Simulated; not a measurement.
# Charge state 0 of Pb_Mg in MgF2 (P4_2/mnm), part 2 of 2

Aim: the structure, spin and electronic states of Pb_Mg in MgF2 (P4_2/mnm) with charge 0. The model is a cell of 72 host atoms with 1 Mg taken out and 1 Pb put in.

Plane-wave PAW DFT, PBEsol; relaxation and single points of a defect supercell.

So far: Set-up; Relaxing the atoms, PBEsol.

## Step 3: Single point

Level of this step: plane-wave PAW DFT, PBEsol; single point of a neutral defect supercell on the structure relaxed with PBEsol; PAW set soft_1.

The relaxed structure is kept and the sampling changed to a 2×2×2 shifted mesh. This run also reports how far each state near the gap is spread.

The sampling is now a 2×2×2 shifted mesh.

The input, q0.point/input.yaml:

```yaml
crystal:
  checkpoint: "../q0.relax.run"
  host: checkpoint
basis:
  ecutwfc: 420
  xc_grid: 2
hamiltonian:
  xc: pbesol
  pseudopotentials: { kind: paw, paw: { folder: soft_1 }, xc_functional: pbe }
kpoints:
  mp_grid: { grid: [2, 2, 2], shift: [0.5, 0.5, 0.5] }
scf:
  occupations: { method: fermi_dirac, width: 0.01 }
  max_iter: 80
output:
  forces: true
  eigenvalues: true
  charged_corrections:
    epsilon: [2.03, 2.03, 2.06]
    static_epsilon: [5.73, 5.73, 4.84]
    defect_position: [0.5, 0.5, 0.666667]
  eigenstates: { localisation: true }
  populations: true
  band_densities: [{ bands: [v1, v1] }, { bands: [c1, c1] }]
  write_density: true
  write_potential: true
  volumetric_format: npy
  elf: true
checkpoint:
  read: "../q0.relax.run"
  write: "../q0.point.run"
  compress: false
  write_wavefunctions: false
  write_every: 100000
```

Run with:

```console
> dft run input.yaml --threads 4 --pin off --max-ram 7536MiB --backend cpu --events-out ev --progress --plain --runs-dir out
```

Numbers of over 12 decimals in the logs are rounded to 6 here.

Log:

```text
[...]
crystal.checkpoint: the structure is that of <dir>, a `relax` run, at its step 6: its result, under pbesol at a charge of 0 e; 72 atoms read, 0 with a starting moment; crystal.structure_sha256 for this input is
[...]
Crystal: 72 atoms, lattice volume = 791.292 Å³
Basis set: ecut = 420 eV, 15483 PW (Γ), exchange–correlation on 128×128×128 points (8 copies of the dense FFT grid, shifted against one another)
Bands: 362, of which v1, the nominal top of the filled ones, is band 290 counted from 1 (289 counted from 0)
Symmetry: 1 space group operations
[...]
k-points: 4 of 8 (time reversal used)
[...]
Stability of the state it starts from, as read at its close in the unpolarized treatment: not read negative (Ritz values of 1 − χ₀K, real part plus size of imaginary part, from 1.0 to 1.7, by its mixing steps under no symmetry)
[...]
iter 1 solved again at ethr=4.00e-8 eV; its pass at ethr=3.10e-3 eV (dr2=2.32e-4 eV) is discarded
[...]
SCF iter   3: F=-94270.613131 eV  HF=-94270.613131 eV  |F-HF|=6.38e-8  |Δ(HF+E_count)|=   4.23e-7  Δρ=3.79e-6  dr2=3.72e-8  ethr=1.72e-11  ⟨swp⟩=13.2  Hψ=9968  notcnv=0
SCF 1 converged in 3 iterations: F = -94270.613131 eV  dr2 = 3.72e-8
[...]
SCF converged after 3 iterations
Free energy (F): -94270.613131 eV
[...]
Internal energy: -94270.613131 eV  (E = F + TS)
E sigma→0 (E₀):  -94270.613131 eV
Fermi energy:    7.122068 eV
[...]
--- Forces (eV/Å), atoms counted from 1 ---
  atom   1  Mg     0.00154543     0.00119969    -0.00009313
  atom   2  Mg    -0.00024479     0.00102197    -0.00004373
  [... 12 atoms left out ...]
  atom  15  F      0.00158053     0.00363192    -0.00003344
  [... 12 atoms left out ...]
  atom  28  F     -0.00104767     0.00053907     0.00073880
  [... 4 atoms left out ...]
  atom  33  F      0.00015028    -0.00251010     0.00014294
  atom  34  F     -0.00020845     0.00152706    -0.00082101
  [... 13 atoms left out ...]
  atom  48  F     -0.00207413     0.00146628     0.00019350
  [... 5 atoms left out ...]
  atom  54  F     -0.00129149     0.00186271    -0.00034258
  [... 1 atom left out ...]
  atom  56  Mg    -0.00039394    -0.00052234    -0.00227750
  [... 5 atoms left out ...]
  atom  62  Mg    -0.00017858    -0.00070666     0.00246180
  [... 5 atoms left out ...]
  atom  68  Pb     0.00654693    -0.00595109     0.00009466
  [... 2 atoms left out ...]
  atom  71  F     -0.00325867    -0.00127976    -0.00036498
  [... 1 atom left out ...]
  max |Σ_I F_I| component: 2.55e-5 eV/Å
--- Band table (eV) ---
[...]
[... further k-points left out ...]
--- Löwdin populations: 72 sites ---
  site symbol       q [e]
     0     Mg      8.3445
     1     Mg      8.3438
  [... 12 atoms left out ...]
    14      F      7.6841
  [... 12 atoms left out ...]
    27      F      7.6889
  [... 4 atoms left out ...]
    32      F      7.7611
    33      F      7.6889
  [... 13 atoms left out ...]
    47      F      7.6973
  [... 5 atoms left out ...]
    53      F      7.6973
  [... 1 atom left out ...]
    55     Mg      8.3439
  [... 5 atoms left out ...]
    61     Mg      8.3439
  [... 5 atoms left out ...]
    67     Pb     12.9267
  [... 2 atoms left out ...]
    70      F      7.6841
  [... 1 atom left out ...]
  spilling = 0.004244 (of n_electrons = 580.000000)
--- Band densities, each state counted as filled ---
  window                                       electrons  max residual (eV)  cut levels
  bands: [v1, v1]                               2.000000             1.2e-9           0
  bands: [c1, c1]                               2.000000             2.1e-4           0
```

Elapsed: 97 s, on 4 threads of Arm Neoverse V1, shared host; peak memory 4.9 GiB.

Under PBEsol at a 2×2×2 shifted mesh the largest force component on this structure is 0.01 eV/Å.

States next to the filling edge at the first k-point, on the run's own zero (eigenstates.tsv). The participation number counts the atoms that a state is spread over, of 72; bands count from 0.

| spin | band | energy (eV) | occupation | participation | largest share on | share |
| --- | --- | --- | --- | --- | --- | --- |
| both | 284 | 2.219 | 2.00 | 31.1 | F27 | 0.07 |
| both | 285 | 2.243 | 2.00 | 26.2 | F9 | 0.07 |
| both | 286 | 2.290 | 2.00 | 18.2 | F29 | 0.11 |
| both | 287 | 2.322 | 2.00 | 22.0 | F23 | 0.08 |
| both | 288 | 2.487 | 2.00 | 29.4 | F24 | 0.07 |
| both | 289 | 4.303 | 2.00 | 6.3 | Pb68 | 0.31 |
| both | 290 | 10.070 | 0.00 | 48.1 | Pb68 | 0.08 |
| both | 291 | 10.138 | 0.00 | 7.7 | Pb68 | 0.32 |
| both | 292 | 10.619 | 0.00 | 12.2 | Pb68 | 0.23 |
| both | 293 | 11.003 | 0.00 | 10.6 | Pb68 | 0.26 |
| both | 294 | 11.607 | 0.00 | 53.7 | F12 | 0.04 |

Under PBEsol at the first k-point of a 2×2×2 shifted mesh, the highest filled state is spread over 6 of 72 atoms, and the lowest empty one, 5.77 eV above it, is spread over 48 of 72 atoms.

Löwdin populations of the atoms near the centre, and their excess over far atoms of the same element, which can also hold differences between inequivalent host sites (the log counts sites from 0):

| atom | distance from the centre (Å) | electrons | excess |
| --- | --- | --- | --- |
| Pb68 | 0.29 | 12.927 | - |
| F54 | 2.20 | 7.697 | -0.079 |
| F48 | 2.20 | 7.697 | -0.079 |
| F71 | 2.25 | 7.684 | -0.092 |
| F15 | 2.25 | 7.684 | -0.092 |
| F34 | 2.48 | 7.689 | -0.087 |
| F28 | 2.49 | 7.689 | -0.087 |
| Mg56 | 3.14 | 8.344 | 0.000 |

Smooth density of the highest filled band in the ab plane at fractional z = 0.667, through the centre, with atoms of Mg and F and Pb within 0.45 Å of it.

Ten even steps from '0' (-0.32 Å⁻³) to '9' (0.58 Å⁻³), each cell a mean:
```
33333333333333333333333333
33333333333333333333333333
33333333333333333333333333
33333333333333333333333333
33333333333333333333333333
33333333333333333333333333
33333333333333333344333333
33333333333333335675333333
33333333334444335954333333
33333333344444433433333333
33333333345312443333333333
33333333345201443333333333
33333333344433443333333333
33333333333444433333333333
33333333443333333333333333
33333333595333333333333333
33333334664333333333333333
33333334543333333333333333
33333333333333333333333333
33333333333333333333333333
33333333333333333333333333
33333333333333333333333333
33333333333333333333333333
33333333333333333333333333
```
Columns run along a (9.3 Å), rows up along b (9.3 Å). Atoms in or near the plane, at fractional coordinates: Mg at (0.99, 0.00), F at (0.34, 0.32), F at (0.14, 0.15), Mg at (0.00, 0.50), F at (0.35, 0.84), F at (0.16, 0.65), Mg at (0.50, 0.00), F at (0.85, 0.35), F at (0.65, 0.15), Pb at (0.48, 0.52), F at (0.85, 0.86), F at (0.68, 0.66).

Smooth density of the lowest empty band in the ab plane at fractional z = 0.667, through the centre, with atoms of Mg and F and Pb within 0.45 Å of it.

Values in Å⁻³, 13 rows by 16 columns, each cell a mean:
```
0.002 0.004 0.004 0.004 0.004 0.003 0.003 0.002 0.003 0.003 0.003 0.003 0.002 0.001 0.001 0.001
0.004 0.004 0.005 0.004 0.002 0.011 0.007 0.002 0.004 0.004 0.003 0.002 0.001 0.010 0.007 0.001
0.004 0.004 0.004 0.004 0.002 0.025 0.013 0.003 0.006 0.004 0.002 0.002 0.001 0.004 0.002 0.002
0.004 0.003 0.004 0.003 0.004 0.009 0.015 0.018 0.012 0.003 0.009 0.010 0.002 0.002 0.002 0.004
0.004 0.002 0.026 0.022 0.008 0.029 0.045 0.035 0.017 0.004 0.028 0.030 0.002 0.002 0.003 0.004
0.003 0.002 0.003 0.003 0.014 0.038 0.034 0.037 0.013 0.017 0.007 0.002 0.002 0.002 0.003 0.003
0.003 0.003 0.004 0.006 0.012 0.021 0.013 0.026 0.036 0.050 0.023 0.006 0.002 0.002 0.002 0.002
0.003 0.003 0.004 0.003 0.003 0.004 0.006 0.026 0.052 0.045 0.018 0.006 0.001 0.003 0.002 0.002
0.003 0.003 0.003 0.002 0.007 0.041 0.016 0.008 0.017 0.014 0.008 0.004 0.001 0.016 0.006 0.001
0.002 0.002 0.001 0.002 0.003 0.008 0.006 0.002 0.004 0.003 0.002 0.002 0.001 0.001 0.001 0.002
0.002 0.002 0.009 0.002 0.002 0.002 0.002 0.002 0.002 0.002 0.013 0.003 0.002 0.003 0.003 0.003
0.002 0.002 0.009 0.002 0.002 0.003 0.003 0.003 0.002 0.001 0.008 0.002 0.002 0.003 0.003 0.003
0.002 0.002 0.002 0.003 0.004 0.004 0.004 0.002 0.002 0.002 0.002 0.002 0.002 0.003 0.003 0.002
```
Columns run along a (9.3 Å), rows up along b (9.3 Å). Atoms in or near the plane, at fractional coordinates: Mg at (0.99, 0.00), F at (0.34, 0.32), F at (0.14, 0.15), Mg at (0.00, 0.50), F at (0.35, 0.84), F at (0.16, 0.65), Mg at (0.50, 0.00), F at (0.85, 0.35), F at (0.65, 0.15), Pb at (0.48, 0.52), F at (0.85, 0.86), F at (0.68, 0.66).

ELF in the ab plane at fractional z = 0.667, through the centre, with atoms of Mg and F and Pb within 0.45 Å of it. It is the smooth field of the valence electrons, not physical close to the nuclei.

Ten even steps from '_' (0.01) to '@' (0.80), each cell a mean:
```
----____________::::__..------__________::====::..--
..__________..++%%%%**....::..________::##@@@@%%--..
____________==%%@@@@@@##..____________==@@@@%%@@%%::
____________++@@%%**@@@@==____________==@@@@##@@@@==
____________--%%@@@@@@%%--____________..**@@@@@@##--
____::==++::..--##%%%%==..____..==**++::..==##**--__
__::**@@@@%%==....--::________==%%@@@@##::__....____
__==@@@@%%@@%%::______..::::..++@@%%%%@@**..________
__==@@@@##@@%%--__..--++++==::--@@%%%%@@**__________
__..##@@@@@@##::__--++++======::**@@@@%%==__________
--::..**##**--__..==++::__..==--::==++==..________--
..--..__....____::++++..____====..______________::--
::--____________..::++==::--++==..______..----....--
::..__________------::--++++==::______::**%%@@##::..
____________--##@@%%**::::::..________++@@@@@@@@##..
____________**@@%%%%@@**..____________++@@%%##@@%%--
____________++@@%%##@@##::____________--%%@@@@@@##::
____::====..::##@@@@@@**..____--++++::..--##%%##==__
__==%%@@@@**..::++**==..____--%%@@@@%%--__..::..____
..##@@%%%%@@++____________..**@@@@%%@@##::__________
..##@@%%##@@##..__________..**@@%%##@@%%::__________
__--%%@@@@@@++______________::##@@@@@@**..__________
--::::**##++::__________----::..**##++::________..--
..--____..____________::--..--..__..____________--::
```
Columns run along a (9.3 Å), rows up along b (9.3 Å). Atoms in or near the plane, at fractional coordinates: Mg at (0.99, 0.00), F at (0.34, 0.32), F at (0.14, 0.15), Mg at (0.00, 0.50), F at (0.35, 0.84), F at (0.16, 0.65), Mg at (0.50, 0.00), F at (0.85, 0.35), F at (0.65, 0.15), Pb at (0.48, 0.52), F at (0.85, 0.86), F at (0.68, 0.66).

From the caveats of place-levels on the PBEsol run of this state at a 2×2×2 shifted mesh, each cut to its opening words:

- charge 0: its alignment with the host at atomic sites is doubtful: the mean over the far sites moves by +0.0712 eV from their farther parts to their nearer, more than [...]
- charge 0: its displacements don't fall off away from the defect: farther atoms stand 0.03 Å off the host's places

## Step 4: Outcome

| Property | Result |
| --- | --- |
| charge | 0 |
| total moment | none, the run has no spin polarisation |
| energy gained in the first finished relaxation of this state as set up | 7.12 eV, from the randomly displaced start |
| largest displacement from the ideal sites | 0.49 Å |
| neighbours of Pb68 | F 2.29, F 2.29, F 2.32, F 2.32, F 2.39, F 2.39 Å |
| move of Pb68 off its site | 0.29 Å |
| highest filled state at the first k-point | spread over 6 of 72 atoms |
| lowest empty state at the first k-point | 5.77 eV above it, spread over 48 of 72 atoms |

At charge 0 the cell relaxes by 7.12 eV from its start (a figure that depends in part on that start) in its first finished relaxation; after the last one (PBEsol) atoms stand up to 0.49 Å from the ideal sites; at the first k-point the highest filled state is spread over 6 of 72 atoms and the lowest empty one lies 5.77 eV above it. place-levels (PBEsol) holds charge 0 at 0 μB, and puts (+1/0) at 1.50 eV and (0/−1) at 7.33 eV (with band filling) above the valence top, with a gap of 6.89 eV. The energy fell by 7.121 eV from the randomly displaced start; against the sites as typed, F28 ends farthest off, by 0.49 Å, once the mean shift is taken out. Keep in mind: PBEsol makes the gap too small and tends to spread out bound carriers; spin–orbit coupling, which can matter with heavy atoms, is left out.

[Logs are printed without paths, hosts, clocks, repeated set-up lines and the standing remarks that a program may print on its own settings, such as how far it seeks lower states.]

[Hosts, paths, dates, database ids (printed as entryN), source tags and the programs' standing remarks are cut or masked in the printed files.]

[A defect's name tells the site on which it was built; relaxed atoms can leave that site.]

[For some hosts the program warned that the k-mesh of the response run may be too coarse for force constants and the static dielectric constant; such warnings are not shown here.]
